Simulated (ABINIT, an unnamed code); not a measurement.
# SiC (Moissanite 3C): response to strain, field and displacements

Aim: elastic and dielectric response of SiC (Moissanite 3C).

Main program and level: ABINIT 10.8.3; DFT LDA, scalar-relativistic, plane waves, PseudoDojo norm-conserving pseudopotentials.

Experimental background.

“On melting of silicon carbide under pressure” (2012, arxiv:1210.3244) quotes from earlier work for SiC, 3C polytype (zincblende) (single crystals from silicon oxide and carbon black reaction at 2800 K, annealed in air): lattice constant a (a of cubic 3C-SiC starting crystals) 4.357 Å [Starting-material characterisation; no method, uncertainty or temperature given].

“Infrared properties of SiC particles” (1999, arxiv:astro-ph/9903031) quotes from earlier work for SiC, 3C (beta, cubic zinc blende) (literature average; scatter up to 0.2): ε∞ (high-frequency dielectric constant) 6.49 [average of published experimental values; polytype label garbled in the row, 3C inferred …].

“The effects of helium, strontium, and silver triple ions implanted into SiC” (2023, pmc:10585298) reports for SiC, zincblende 3C (polycrystalline, some 6H present), by Raman spectroscopy, 532 nm (un-implanted polycrystalline wafer, mainly 3C with some 6H): Raman mode (TO, upper component of the split transverse peak) about 794.3 cm⁻¹ [polycrystalline mixed 3C/6H wafer; TO peak is split, unlike ideal 3C].

“Optical properties of silicon carbide for astrophysical applications I. New laboratory infrared reflectance spectra and optical constants” (2008, arxiv:0803.1210) reports for SiC, 3C (zinc blende), by FTIR reflectance, classical dispersion analysis (high-purity CVD 3C-SiC wafer, 292 K): infrared mode (TO at Gamma) about 797.5 cm⁻¹ [TO position from reflectance band and dispersion fit; imperfect surface polish].

## 1. Set-up

Symmetry: F-43m, No. 216, cubic system. The conventional cell has a = 4.358 Å, b = 4.358 Å, c = 4.358 Å, α = 90.00°, β = 90.00°, γ = 90.00°. Si has 4 C at 1.89 Å nearest. C has 4 Si at 1.89 Å nearest. Farther neighbours are not listed.

## 2. A probe with smearing

A first run with smearing and empty bands tells whether the crystal has a gap, which decides between fixed occupations and smearing later on.

File probe.abi:

```
# ground state
tolvrs 1.0d-08
prtden 1
prtwf 1

# basis, mesh and filling
ecut 46.0
ecutsm 3.0
ngkpt 8 8 8
nshiftk 1
shiftk 0.0 0.0 0.0
istwfk *1
occopt 7
tsmear 0.005
nband 9
nstep 100
diemac 9.0
prtebands 0
prtgsr 0
useylm 1

# cell and atoms
acell 5.82332589 5.82332589 5.82332589
rprim 
    -0.7071067812 0.0 0.7071067812
    0.0 0.7071067812 0.7071067812
    -0.7071067812 0.7071067812 0.0
ntypat 2
znucl 14 6
natom 2
typat 1 2
xred 
    0.0 0.0 0.0
    0.25 0.25 0.25
pp_dirpath "./pseudo"
pseudos "Si.upf, C.upf"
```

Launch:

```console
> OMP_NUM_THREADS=1 mpirun -n 4 abinit probe.abi > probe.log
```

Numbers of over 12 decimals in the logs are rounded to 6 here.

probe.abo, the main output file:

```text
[banners, grids, parts of the stress and lines that vanish by symmetry left out]
- input  file    -> probe.abi
- output file    -> probe.abo
- root for input  files -> probei
[...]
Symmetries : space group F-4 3 m (#216); Bravais cF (face-center cubic)
[...]
mpw =        2120          nfft =       46656          nkpt =          29
[...]
== DATASET  1 ==================================================================
[...]
cutoff_energies: {ecut:  46.0, pawecutdg:  -1.0, }
[...]
ETOT  1  -10.204998447063    -1.020E+01 1.055E-01 5.810E+02
 ETOT  2  -10.257164719911    -5.217E-02 4.742E-03 3.304E+02
 ETOT  3  -10.316486598803    -5.932E-02 7.301E-03 2.057E-01
 ETOT  4  -10.316534457170    -4.786E-05 2.770E-03 3.968E-03
 ETOT  5  -10.316535044152    -5.870E-07 5.205E-04 1.656E-04
 ETOT  6  -10.316535069526    -2.537E-08 2.353E-04 3.302E-06
 ETOT  7  -10.316535070120    -5.948E-10 6.317E-05 4.216E-08
 ETOT  8  -10.316535070129    -8.255E-12 2.821E-05 1.831E-11
 At SCF step    8       vres2   =  1.83E-11 < tolvrs=  1.00E-08 =>converged.
[...]
sigma(1 1)=  1.65586221E-04  sigma(3 2)=  0.00000000E+00
  sigma(2 2)=  1.65586221E-04  sigma(3 1)=  0.00000000E+00
  sigma(3 3)=  1.65586221E-04  sigma(2 1)=  0.00000000E+00
[...]
convergence: {deltae: -8.255E-12, res2:  1.831E-11, residm:  2.821E-05, diffor: null, }
etotal    :  -1.03165351E+01
[...]
sigma(1 1)=  1.65586221E-04  sigma(3 2)=  0.00000000E+00
  sigma(2 2)=  1.65586221E-04  sigma(3 1)=  0.00000000E+00
  sigma(3 3)=  1.65586221E-04  sigma(2 1)=  0.00000000E+00
[...]
- sigma(1 1)=  4.87171482E+00  sigma(3 2)=  0.00000000E+00
- sigma(2 2)=  4.87171482E+00  sigma(3 1)=  0.00000000E+00
- sigma(3 3)=  4.87171482E+00  sigma(2 1)=  0.00000000E+00
[...]
fcart     -0.0000000000E+00 -0.0000000000E+00 -0.0000000000E+00
           strten      1.6558622099E-04  1.6558622099E-04  1.6558622099E-04
================================================================================

[key lines of the parts left out:]
pressure_GPa:  -4.8717E+00
```

Wall time 5.7 s (4 MPI ranks of Arm Neoverse V1, shared host).

Numbers from this step:

| Property | Result |
| --- | --- |
| volume per atom | 10.35 Å³ |
| pressure | -4.872 GPa |
| gap on the k-mesh | 1.328 eV |

A gap of 1.3 eV opens on this mesh, so the crystal is taken as an insulator.

## 3. Relaxation

The harmonic expansion needs vanishing forces, and a free crystal bears no stress, so cell and atoms are brought to rest. Stress is more sensitive to the basis than forces are: the last 3 Ha under the cutoff are smoothed with ecutsm.

File relax.abi:

```
# relaxation
ionmov 2
optcell 2
dilatmx 1.08
ntime 40
tolmxf 1.0d-05
tolvrs 1.0d-14
prtwf 0
prtden 0
chksymtnons 0

# basis, mesh and filling
ecut 46.0
ecutsm 3.0
ngkpt 10 10 10
nshiftk 1
shiftk 0.0 0.0 0.0
istwfk *1
occopt 1
nband 4
nstep 100
diemac 9.0
prtebands 0
prtgsr 0
useylm 1

# cell and atoms
acell 5.82332589 5.82332589 5.82332589
rprim 
    -0.7071067812 0.0 0.7071067812
    0.0 0.7071067812 0.7071067812
    -0.7071067812 0.7071067812 0.0
ntypat 2
znucl 14 6
natom 2
typat 1 2
xred 
    0.0 0.0 0.0
    0.25 0.25 0.25
pp_dirpath "./pseudo"
pseudos "Si.upf, C.upf"
```

Launch:

```console
> OMP_NUM_THREADS=1 mpirun -n 4 abinit relax.abi > relax.log
```

relax.abo, the main output file:

```text
[banners, grids, parts of the stress and lines that vanish by symmetry left out]
- input  file    -> relax.abi
- output file    -> relax.abo
- root for input  files -> relaxi
[...]
Symmetries : space group F-4 3 m (#216); Bravais cF (face-center cubic)
[...]
mpw =        2685          nfft =       64000          nkpt =          47
[...]
== DATASET  1 ==================================================================
[...]
cutoff_energies: {ecut:  46.0, pawecutdg:  -1.0, }
[...]
ETOT  1  -10.218671524997    -1.022E+01 3.076E-01 6.902E+02
 ETOT  2  -10.275499173938    -5.683E-02 2.070E-05 3.123E+02
 ETOT  3  -10.316439416149    -4.094E-02 6.639E-04 1.135E+00
 ETOT  4  -10.316572779833    -1.334E-04 1.438E-06 1.800E-02
 ETOT  5  -10.316574329376    -1.550E-06 2.459E-08 3.514E-04
[...]
At SCF step   11       vres2   =  1.80E-15 < tolvrs=  1.00E-14 =>converged.
[...]
sigma(1 1)=  1.65764169E-04  sigma(3 2)=  0.00000000E+00
  sigma(2 2)=  1.65764169E-04  sigma(3 1)=  0.00000000E+00
  sigma(3 3)=  1.65764169E-04  sigma(2 1)=  0.00000000E+00
[...]
convergence: {deltae: -1.261E-13, res2:  1.797E-15, residm:  2.041E-19, diffor: null, }
etotal    :  -1.03165744E+01
[...]
ETOT  1  -10.316380797273    -1.032E+01 3.343E-03 3.620E+00
[...]
At SCF step    9       vres2   =  8.54E-17 < tolvrs=  1.00E-14 =>converged.
[...]
sigma(1 1)=  5.62087916E-05  sigma(3 2)=  0.00000000E+00
  sigma(2 2)=  5.62087916E-05  sigma(3 1)=  0.00000000E+00
  sigma(3 3)=  5.62087916E-05  sigma(2 1)=  0.00000000E+00
[...]
convergence: {deltae:  4.086E-14, res2:  8.537E-17, residm:  7.055E-19, diffor: null, }
etotal    :  -1.03168058E+01
[...]
ETOT  1  -10.316727089707    -1.032E+01 4.032E-06 9.178E-01
[...]
At SCF step    9       vres2   =  3.84E-17 < tolvrs=  1.00E-14 =>converged.
[...]
sigma(1 1)= -1.41327175E-06  sigma(3 2)=  0.00000000E+00
  sigma(2 2)= -1.41327175E-06  sigma(3 1)=  0.00000000E+00
  sigma(3 3)= -1.41327175E-06  sigma(2 1)=  0.00000000E+00
[...]
convergence: {deltae:  6.928E-14, res2:  3.839E-17, residm:  1.522E-19, diffor: null, }
etotal    :  -1.03168343E+01
[...]
ETOT  1  -10.316834224724    -1.032E+01 3.156E-11 5.483E-04
[...]
ETOT  6  -10.316834288748    -4.619E-14 5.954E-17 1.680E-13
 ETOT  7  -10.316834288748     8.882E-14 5.304E-19 6.484E-15
 At SCF step    7       vres2   =  6.48E-15 < tolvrs=  1.00E-14 =>converged.
[...]
sigma(1 1)=  1.13452494E-08  sigma(3 2)=  0.00000000E+00
  sigma(2 2)=  1.13452494E-08  sigma(3 1)=  0.00000000E+00
  sigma(3 3)=  1.13452494E-08  sigma(2 1)=  0.00000000E+00
[...]
convergence: {deltae:  8.882E-14, res2:  6.484E-15, residm:  5.304E-19, diffor: null, }
etotal    :  -1.03168343E+01
[...]
At Broyd/MD step   4, gradients are converged :
[...]
sigma(1 1)=  1.13452494E-08  sigma(3 2)=  0.00000000E+00
  sigma(2 2)=  1.13452494E-08  sigma(3 1)=  0.00000000E+00
  sigma(3 3)=  1.13452494E-08  sigma(2 1)=  0.00000000E+00
[...]
- sigma(1 1)=  3.33788760E-04  sigma(3 2)=  0.00000000E+00
- sigma(2 2)=  3.33788760E-04  sigma(3 1)=  0.00000000E+00
- sigma(3 3)=  3.33788760E-04  sigma(2 1)=  0.00000000E+00
[...]
fcart     -0.0000000000E+00 -0.0000000000E+00 -0.0000000000E+00
           strten      1.1345249365E-08  1.1345249363E-08  1.1345249364E-08
================================================================================

[key lines of the parts left out:]
pressure_GPa:  -3.3379E-04
Total energy (etotal) [Ha]= -1.03168342887480E+01
```

It took 18 s on 4 MPI ranks.

The steps of the relaxation:

```csv
step,energy less that of the first step (eV),largest force (eV/Å),volume (Å³)
1,0.0000,0.0000,20.69
2,-0.0063,0.0000,20.38
3,-0.0071,0.0000,20.23
4,-0.0071,0.0000,20.24
```

```
conventional cell, symmetrised  before  after  change
                         a (Å)   4.358  4.326  -0.7 %
                         b (Å)   4.358  4.326  -0.7 %
                         c (Å)   4.358  4.326  -0.7 %
              volume (Å³/atom)   10.35  10.12  -2.2 %
```

Final coordinates:

```
Si C
1.0
    -2.16286    0.00000    2.16286
     0.00000    2.16286    2.16286
    -2.16286    2.16286    0.00000
Si C
1 1
Direct
  0.00000 0.00000 0.00000
  0.25000 0.25000 0.25000
```

This step gave:

```
volume per atom : 10.12 Å³
pressure        : -3.34e-4 GPa
```

The volume changes by -2.2 % in this run and stands -2.2 % from the first cell.

## 4. Self-consistent run for the response

First-order wavefunctions inherit every error of the ground state, hence the very tight tolvrs. The mesh is shifted off Γ, since shifted meshes converge sums over the zone faster. ecutsm smooths the kinetic energy at the cutoff, which the strain response needs since the basis changes with the cell.

File gs.abi:

```
# ground state
tolvrs 1.0d-16
prtden 1
prtwf 1

# basis, mesh and filling
ecut 46.0
ecutsm 3.0
ngkpt 8 8 8
nshiftk 4
shiftk 
    0.5 0.5 0.5
    0.5 0.0 0.0
    0.0 0.5 0.0
    0.0 0.0 0.5
istwfk *1
occopt 1
nband 4
nstep 100
diemac 9.0
prtebands 0
prtgsr 0
useylm 1

# cell and atoms
acell 5.780194036 5.780194036 5.780194036
rprim 
    -0.7071067812 0.0 0.7071067812
    0.0 0.7071067812 0.7071067812
    -0.7071067812 0.7071067812 0.0
ntypat 2
znucl 14 6
natom 2
typat 1 2
xred 
    0.0 0.0 0.0
    0.25 0.25 0.25
pp_dirpath "./pseudo"
pseudos "Si.upf, C.upf"
```

Launch:

```console
> OMP_NUM_THREADS=1 mpirun -n 4 abinit gs.abi > gs.log
```

gs.abo, the main output file:

```text
[banners, grids, parts of the stress and lines that vanish by symmetry left out]
- input  file    -> gs.abi
- output file    -> gs.abo
- root for input  files -> gsi
[...]
Symmetries : space group F-4 3 m (#216); Bravais cF (face-center cubic)
[...]
mpw =        2052          nfft =       46656          nkpt =          60
[...]
== DATASET  1 ==================================================================
[...]
cutoff_energies: {ecut:  46.0, pawecutdg:  -1.0, }
[...]
ETOT  1  -10.216695563517    -1.022E+01 3.243E-01 5.027E+02
 ETOT  2  -10.279745526803    -6.305E-02 8.472E-05 2.088E+02
 ETOT  3  -10.316673444656    -3.693E-02 5.801E-04 1.033E+00
 ETOT  4  -10.316839485011    -1.660E-04 2.052E-06 7.208E-03
 ETOT  5  -10.316840284202    -7.992E-07 1.983E-08 3.346E-04
[...]
ETOT 10  -10.316840335527     6.750E-14 9.553E-18 2.275E-14
 ETOT 11  -10.316840335527    -1.350E-13 6.540E-20 7.588E-17
 At SCF step   11       vres2   =  7.59E-17 < tolvrs=  1.00E-16 =>converged.
[...]
sigma(1 1)=  6.25410983E-08  sigma(3 2)=  0.00000000E+00
  sigma(2 2)=  6.25410983E-08  sigma(3 1)=  0.00000000E+00
  sigma(3 3)=  6.25410983E-08  sigma(2 1)=  0.00000000E+00
[...]
convergence: {deltae: -1.350E-13, res2:  7.588E-17, residm:  6.540E-20, diffor: null, }
etotal    :  -1.03168403E+01
[...]
sigma(1 1)=  6.25410983E-08  sigma(3 2)=  0.00000000E+00
  sigma(2 2)=  6.25410983E-08  sigma(3 1)=  0.00000000E+00
  sigma(3 3)=  6.25410983E-08  sigma(2 1)=  0.00000000E+00
[...]
- sigma(1 1)=  1.84002264E-03  sigma(3 2)=  0.00000000E+00
- sigma(2 2)=  1.84002264E-03  sigma(3 1)=  0.00000000E+00
- sigma(3 3)=  1.84002264E-03  sigma(2 1)=  0.00000000E+00
[...]
fcart     -0.0000000000E+00 -0.0000000000E+00 -0.0000000000E+00
           strten      6.2541098298E-08  6.2541098298E-08  6.2541098296E-08
================================================================================

[key lines of the parts left out:]
pressure_GPa:  -1.8400E-03
```

It took 6 s on 4 MPI ranks; 24 s of CPU time.

Numbers from this step:

- pressure: -0.001840 GPa

The cell stands at -0.0018 GPa, close enough for phonons.

## 5. Empty bands

Empty bands on the ground state's density check that the gap assumed so far is there in this cell.

File gap.abi:

```
# empty bands on the ground state's density
iscf -2
getden_filepath "gso_DEN"
tolwfr 1.0d-12
nbdbuf 2
prtwf 0

# basis, mesh and filling
ecut 46.0
ecutsm 3.0
ngkpt 12 12 12
nshiftk 1
shiftk 0.0 0.0 0.0
istwfk *1
occopt 1
nband 8
nstep 100
diemac 9.0
prtebands 0
prtgsr 0
useylm 1

# cell and atoms
acell 5.780194036 5.780194036 5.780194036
rprim 
    -0.7071067812 0.0 0.7071067812
    0.0 0.7071067812 0.7071067812
    -0.7071067812 0.7071067812 0.0
ntypat 2
znucl 14 6
natom 2
typat 1 2
xred 
    0.0 0.0 0.0
    0.25 0.25 0.25
pp_dirpath "./pseudo"
pseudos "Si.upf, C.upf"
```

Launch:

```console
> OMP_NUM_THREADS=1 mpirun -n 4 abinit gap.abi > gap.log
```

gap.abo, the main output file:

```text
[banners, grids, parts of the stress and lines that vanish by symmetry left out]
- input  file    -> gap.abi
- output file    -> gap.abo
- root for input  files -> gapi
[...]
Symmetries : space group F-4 3 m (#216); Bravais cF (face-center cubic)
[...]
mpw =        2085          nfft =       46656          nkpt =          72
[...]
== DATASET  1 ==================================================================
[...]
cutoff_energies: {ecut:  46.0, pawecutdg:  -1.0, }
[...]
-outvars: echo values of variables after computation
            acell      5.7801940360E+00  5.7801940360E+00  5.7801940360E+00 Bohr
================================================================================
```

It took 6.6 s on 4 MPI ranks.

Read from the output:

| Item | Value |
| --- | --- |
| gap on the k-mesh | 1.311 eV |

In this cell the gap on the mesh is 1.3 eV, indirect (smallest direct 4.6 eV), so fixed occupations hold.

(Continued in part 2 of 4.)

[Host names and launcher messages were left out of these logs when they were recorded.]

[Logs are printed without paths, hosts, clocks, repeated set-up lines and the standing remarks that a program may print on its own settings, such as how far it seeks lower states.]

[Hosts, paths, dates, database ids (printed as entryN), source tags and the programs' standing remarks are cut or masked in the printed files.]
